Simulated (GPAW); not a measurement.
# Ti on a Zr site in ZrSi2: the Ti K absorption edge, part 2 of 2

What would an atomic-resolution core-loss or X-ray measurement see at and around this defect? System: Ti on a Zr site in ZrSi2.

GPAW 26.7.0; X-ray absorption from dipole matrix elements to empty bands, plane-wave PAW PBE.

So far. Step 7 (Spectrum with XCH, Si atom 22): Main maxima below 24 eV (height): 1.6 eV (1.39), 3.8 eV (1.50), 13.9 eV (0.95) and 19.5 eV (0.84). A K edge sees empty p states on the absorber. Step 7 (Spectrum with XCH, Si atom 22): The total-energy difference is 1851.42 eV. One term is added: -14.97 eV, since the hole is spin-paired here and a spin-polarised one costs that much less in the free atom (computed apart). The photon energy is then 1836.45 eV. The tabulated edge of the element is 1839 eV.

The database entry behind the starting cell differs from later determinations by our own check (a about 0.3 % long), so it need not match the best structure at ambient conditions.

### Step 8. Spectrum with XCH, Si atom 18

The absorber has 2 Si at 2.45 Å, 3 Zr at 2.73 Å, 1 Zr at 2.73 Å and 2 Zr at 2.95 Å (8-fold; 4.7 Å from the defect atom).

The input, xas.py:

```python
import numpy as np
from ase import Atoms
from ase.parallel import parprint, paropen
from gpaw import GPAW, PW, FermiDirac, Mixer, MixerDif, setup_paths
from gpaw.test import gen
setup_paths.insert(0, '.')
gen('Si', name='fch1s', xcname='PBE', corehole=(1, 0, 1), write_xml=True)
from gpaw.mpi import world
world.barrier()

atoms = Atoms('TiZr7Si16',
    cell=[[-7.412, 0, 0],
     [1.853, -7.3675, 0],
     [3.706, 0, 7.344]],
    scaled_positions=[[0.6161246, 0.2130253, 0.1249998],
     [0.8665119, 0.208477, 0.6285533],
     [0.1148992, 0.2088527, 0.125],
     [0.3629587, 0.208477, 0.6214468],
     [0.1335088, 0.7895654, 0.3736372],
     [0.3847315, 0.7879501, 0.8747765],
     [0.6349549, 0.7879501, 0.3752234],
     [0.8848715, 0.7895654, 0.8763628],
     [0.9320897, 0.4940401, 0.1250002],
     [0.1862703, 0.4983131, 0.6247814],
     [0.4389957, 0.4938865, 0.1250002],
     [0.6864891, 0.4983131, 0.6252191],
     [0.8102413, 0.4949073, 0.3716192],
     [0.0631431, 0.5001425, 0.8755585],
     [0.3125844, 0.5001425, 0.3744411],
     [0.5636219, 0.4949072, 0.8783805],
     [0.7835154, 0.8954715, 0.125],
     [0.0366199, 0.8963447, 0.6251132],
     [0.2889738, 0.8946719, 0.125],
     [0.5365067, 0.896345, 0.6248868],
     [0.9577036, 0.1121981, 0.3716217],
     [0.2235078, 0.1118574, 0.878538],
     [0.4699702, 0.1118579, 0.3714617],
     [0.7110817, 0.1121986, 0.8783789]],
    pbc=True)
atoms.calc = calc = GPAW(legacy_gpaw=True, mode=PW(400, force_complex_dtype=True), xc='PBE', setups={17: 'fch1s'},
    kpts={'size': (3, 2, 3), 'gamma': True}, occupations=FermiDirac(0.1),
    charge=-1, mixer=Mixer(0.1, 5, 50), maxiter=150,
    convergence={'density': 0.0001, 'eigenstates': 1e-6}, txt='scf.txt')
energy = atoms.get_potential_energy() + calc.get_reference_energy()
ef = calc.get_fermi_level()
out = dict(energy=energy, fermi=ef, forces=atoms.get_forces().tolist())
parprint(f'all-electron energy {energy:.4f} eV, Fermi level {ef:.4f} eV')
ev = np.array([[calc.get_eigenvalues(k, s) for k in range(len(calc.get_ibz_k_points()))] for s in range(calc.get_number_of_spins())])
out['homo'], out['lumo'], out['counts'] = ev[ev < ef].max(), ev[ev > ef].min(), sorted(set((ev < ef).sum((0, 2)).tolist()))
out['filled'] = (ev[:, 0] < ef).sum(1).tolist()

from ase.units import Ha
from gpaw.xas import dipole_matrix_elements
nb = int(calc.get_number_of_electrons() / 2) + 227
top, nb = nb, nb + 8 + nb // 12
nscf = calc.fixed_density(kpts={'size': (3, 3, 3), 'gamma': True}, nbands=nb,
    convergence={'bands': top, 'eigenstates': 5e-3}, maxiter=60, txt='nscf.txt')
cell = atoms.cell.array
ops = [cell.T @ U.T @ np.linalg.inv(cell.T) for U in nscf.wfs.kd.symmetry.op_scc]
E = np.arange(-6, 28, 0.1)
fwhm = np.interp(E, [4, 25], [0.9, 3.5])
Y, X, zero, highest = 0, 0, 1e9, 1e9
for spin in range(nscf.get_number_of_spins()):
    wfs = nscf.wfs
    mine = wfs.bd.get_slice()  # this rank's bands
    A = dipole_matrix_elements(wfs.setups[17])
    eps = np.zeros((wfs.kd.nibzkpts, nb))
    d = np.zeros((3, A.shape[1], wfs.kd.nibzkpts, nb), complex)
    for kpt in wfs.kpt_u:
        if kpt.s == spin and 17 in kpt.P_ani:
            eps[kpt.k, mine] = kpt.eps_n * Ha
            d[:, :, kpt.k, mine] = (kpt.weight * wfs.nspins / 2) ** 0.5 * np.inner(A, kpt.P_ani[17])
    world.sum(eps)
    world.sum(d)
    T = np.einsum('amkn,bmkn->abkn', d, d.conj()).real
    T = sum(np.einsum('ai,ijkn,bj->abkn', R, T, R) for R in ops) / len(ops)
    empty = eps > ef
    zero, highest = min(zero, eps[empty].min()), min(highest, eps[:, top - 1].min())
    lines = [(eps, T, empty)] if spin == 0 else lines + [(eps, T, empty)]
for eps, T, empty in lines:
    f = np.einsum('aakn->akn', T).reshape(3, -1)
    x = eps.ravel() - zero
    w = np.interp(x, E, fwhm) / 2.35482
    g = np.exp(-0.5 * ((E[:, None] - x) / w) ** 2) / (w * (2 * np.pi) ** 0.5)
    Y = Y + (f * empty.ravel()) @ g.T
    X = X + (f * ~empty.ravel()) @ g.T
out.update(E=E.round(2).tolist(), xas=Y.tolist(), xes=X.tolist(), zero=zero, valid=highest - zero, nk=len(eps), nb=nb)
for i in range(0, len(E), 10):
    parprint(f'{E[i]:7.2f}', *(f'{v:10.3e}' for v in Y[:, i]))
import json
with paropen('out.json', 'w') as f:
    json.dump(out, f)
```

The run is started by

```console
$ OMP_NUM_THREADS=1 mpirun -n 4 gpaw python xas.py
```

Elapsed: 2.9 min, on 4 MPI ranks of Intel Xeon 6975P-C (Granite Rapids), shared host; peak memory 0.72 GiB; 11 min of CPU time.

The Si K spectrum, Si atom 18, excited-electron core hole (neutral cell) (energy from the lowest empty level; intensity scaled to a mean of 1 over the first 20 eV):

| E (eV) | isotropic | ε ∥ x | ε ∥ y | ε ∥ z |
| --- | --- | --- | --- | --- |
| -2.0 | 0.00 | 0.00 | 0.00 | 0.00 |
| -1.4 | 0.00 | 0.00 | 0.00 | 0.00 |
| -0.8 | 0.01 | 0.01 | 0.02 | 0.02 |
| -0.2 | 0.27 | 0.16 | 0.39 | 0.24 |
| 0.4 | 0.86 | 0.47 | 1.48 | 0.63 |
| 1.0 | 1.10 | 0.65 | 1.75 | 0.91 |
| 1.6 | 1.18 | 0.94 | 1.35 | 1.25 |
| 2.2 | 1.20 | 1.02 | 1.28 | 1.30 |
| 2.8 | 1.34 | 0.88 | 1.93 | 1.21 |
| 3.4 | 1.34 | 1.08 | 1.78 | 1.16 |
| 4.0 | 1.42 | 1.55 | 1.38 | 1.32 |
| 4.6 | 1.33 | 1.54 | 1.23 | 1.22 |
| 5.2 | 1.34 | 1.51 | 1.38 | 1.11 |
| 5.8 | 1.29 | 1.27 | 1.33 | 1.26 |
| 6.4 | 1.20 | 1.16 | 1.07 | 1.36 |
| 7.0 | 1.18 | 1.16 | 0.99 | 1.38 |
| 7.6 | 1.08 | 1.09 | 0.97 | 1.19 |
| 8.2 | 0.96 | 1.12 | 0.80 | 0.98 |
| 8.8 | 0.95 | 1.24 | 0.72 | 0.89 |
| 9.4 | 0.91 | 1.20 | 0.71 | 0.83 |
| 10.0 | 0.87 | 0.99 | 0.71 | 0.90 |
| 10.6 | 0.88 | 0.84 | 0.71 | 1.09 |
| 11.2 | 0.89 | 0.79 | 0.72 | 1.14 |
| 11.8 | 0.86 | 0.78 | 0.75 | 1.06 |
| 12.4 | 0.86 | 0.78 | 0.82 | 0.99 |
| 13.0 | 0.90 | 0.77 | 0.89 | 1.02 |
| 13.6 | 0.93 | 0.78 | 0.92 | 1.08 |
| 14.2 | 0.93 | 0.80 | 0.90 | 1.08 |
| 14.8 | 0.89 | 0.81 | 0.85 | 1.01 |
| 15.4 | 0.82 | 0.77 | 0.79 | 0.90 |
| 16.0 | 0.76 | 0.71 | 0.75 | 0.81 |
| 16.6 | 0.74 | 0.67 | 0.75 | 0.80 |
| 17.2 | 0.76 | 0.68 | 0.79 | 0.83 |
| 17.8 | 0.80 | 0.70 | 0.85 | 0.85 |
| 18.4 | 0.83 | 0.72 | 0.92 | 0.86 |
| 19.0 | 0.85 | 0.73 | 0.98 | 0.83 |
| 19.6 | 0.85 | 0.74 | 1.03 | 0.78 |
| 20.2 | 0.85 | 0.76 | 1.05 | 0.73 |
| 20.8 | 0.83 | 0.78 | 1.05 | 0.68 |
| 21.4 | 0.82 | 0.80 | 1.03 | 0.65 |
| 22.0 | 0.81 | 0.82 | 0.98 | 0.64 |
| 22.6 | 0.80 | 0.84 | 0.93 | 0.64 |
| 23.2 | 0.80 | 0.86 | 0.88 | 0.65 |
| 23.8 | 0.79 | 0.87 | 0.85 | 0.66 |
| 24.4 | 0.79 | 0.88 | 0.84 | 0.66 |
| 25.0 | 0.80 | 0.88 | 0.85 | 0.67 |
| 25.6 | 0.80 | 0.87 | 0.85 | 0.67 |

Main maxima below 24 eV (height): 3.9 eV (1.42), 11.0 eV (0.89), 13.9 eV (0.93) and 19.5 eV (0.85). 

The total-energy difference is 1851.31 eV. With the free-atom term of -14.97 eV for this edge, the photon energy is 1836.34 eV.

### Step 9. The sites side by side

| atom | surroundings | onset shift (eV) | energy of the highest intensity below 24 eV |
| --- | --- | --- | --- |
| 22 | 2 Si at 2.42 to 2.45 Å, 1 Ti at 2.67 Å, 3 Zr at 2.71 to 2.74 Å and 2 Zr at 2.99 to 3.04 Å (8-fold; 2.7 Å from the defect atom) | +0.00 | 3.8 |
| 18 | 2 Si at 2.45 Å, 3 Zr at 2.73 Å, 1 Zr at 2.73 Å and 2 Zr at 2.95 Å (8-fold; 4.7 Å from the defect atom) | -0.12 | 3.9 |

On one energy scale, from the first site's zero:

| E (eV) | atom 22 | atom 18 |
| --- | --- | --- |
| -2.0 | 0.00 | 0.00 |
| -1.0 | 0.00 | 0.01 |
| 0.0 | 0.49 | 0.58 |
| 1.0 | 1.21 | 1.12 |
| 2.0 | 1.31 | 1.19 |
| 3.0 | 1.28 | 1.33 |
| 4.0 | 1.47 | 1.40 |
| 5.0 | 1.34 | 1.34 |
| 6.0 | 1.19 | 1.23 |
| 7.0 | 1.17 | 1.17 |
| 8.0 | 0.93 | 0.97 |
| 9.0 | 0.87 | 0.94 |
| 10.0 | 0.82 | 0.87 |
| 11.0 | 0.82 | 0.89 |
| 12.0 | 0.83 | 0.86 |
| 13.0 | 0.91 | 0.90 |
| 14.0 | 0.95 | 0.93 |
| 15.0 | 0.88 | 0.85 |
| 16.0 | 0.78 | 0.75 |
| 17.0 | 0.78 | 0.76 |
| 18.0 | 0.82 | 0.82 |
| 19.0 | 0.84 | 0.85 |
| 20.0 | 0.84 | 0.85 |
| 21.0 | 0.83 | 0.83 |
| 22.0 | 0.82 | 0.81 |
| 23.0 | 0.81 | 0.80 |
| 24.0 | 0.81 | 0.79 |
| 25.0 | 0.82 | 0.80 |

### Step 10. Outcome

| Item | Value |
| --- | --- |
| absorber and edge | Ti K, atom 1 of the ground-state input (counted from 1) |
| surroundings | 8 Si at 2.66 to 2.76 Å and 2 Si at 2.97 to 2.98 Å (10-fold; the defect atom itself) |
| highest intensity below 24 eV | 19.6 eV above the zero, height 1.55 |
| photon energy of the zero, with the added terms | 4960.9 eV (raw 4983.7 eV; uncertain by a few eV) |

The Ti K edge of atom 1, with 8 Si at 2.66 to 2.76 Å and 2 Si at 2.97 to 2.98 Å (10-fold; the defect atom itself), has its highest intensity of the first 24 eV at 19.6 eV above the zero, near 4980 eV in photon energy (uncertain by a few eV), 1.5 times the mean level of the first 20 eV (Gaussian full width 0.94 eV up to 4 eV, rising linearly to 3.5 eV at 25 eV). The Si K spectra of the 2 sites differ in shape by up to 5 % r.m.s. after the best shift, and their zeros spread over 0.12 eV. At the Ti K edge of atom 1 polarisation matters most near 7.9 eV, where the curves differ by 0.8 on this scale. The strongest dipole feature below the main edge lies at 2.0 eV (height 0.63); the site lacks an inversion centre, which allows local p–d mixing besides the mixing with the neighbours' empty states; the run doesn't separate the two. Quadrupole 1s→3d transitions, which feed the pre-edge, are not in the dipole spectrum. In so small a cell the defects form an ordered array, and no site is far from one. The mesh is coarse (0.32 Å⁻¹ between points), so small maxima may be mesh ripples. Lifetime broadening is put in by hand, and intensities beyond about 20 eV depend on it and on the partial waves.

[Logs are printed without paths, hosts, clocks, repeated set-up lines and the standing remarks that a program may print on its own settings, such as how far it seeks lower states.]

[Hosts, paths, dates, database ids (printed as entryN), source tags and the programs' standing remarks are cut or masked in the printed files.]

[Lists of maxima count a maximum above −3 eV only where it reaches 4 % of the highest in the window and stands out from its surroundings by 2 % of it (1.5 % where it reaches 55 %); shoulders and weaker maxima are passed over, and of the rest the first, up to two pre-edge ones and the few strongest are named.]
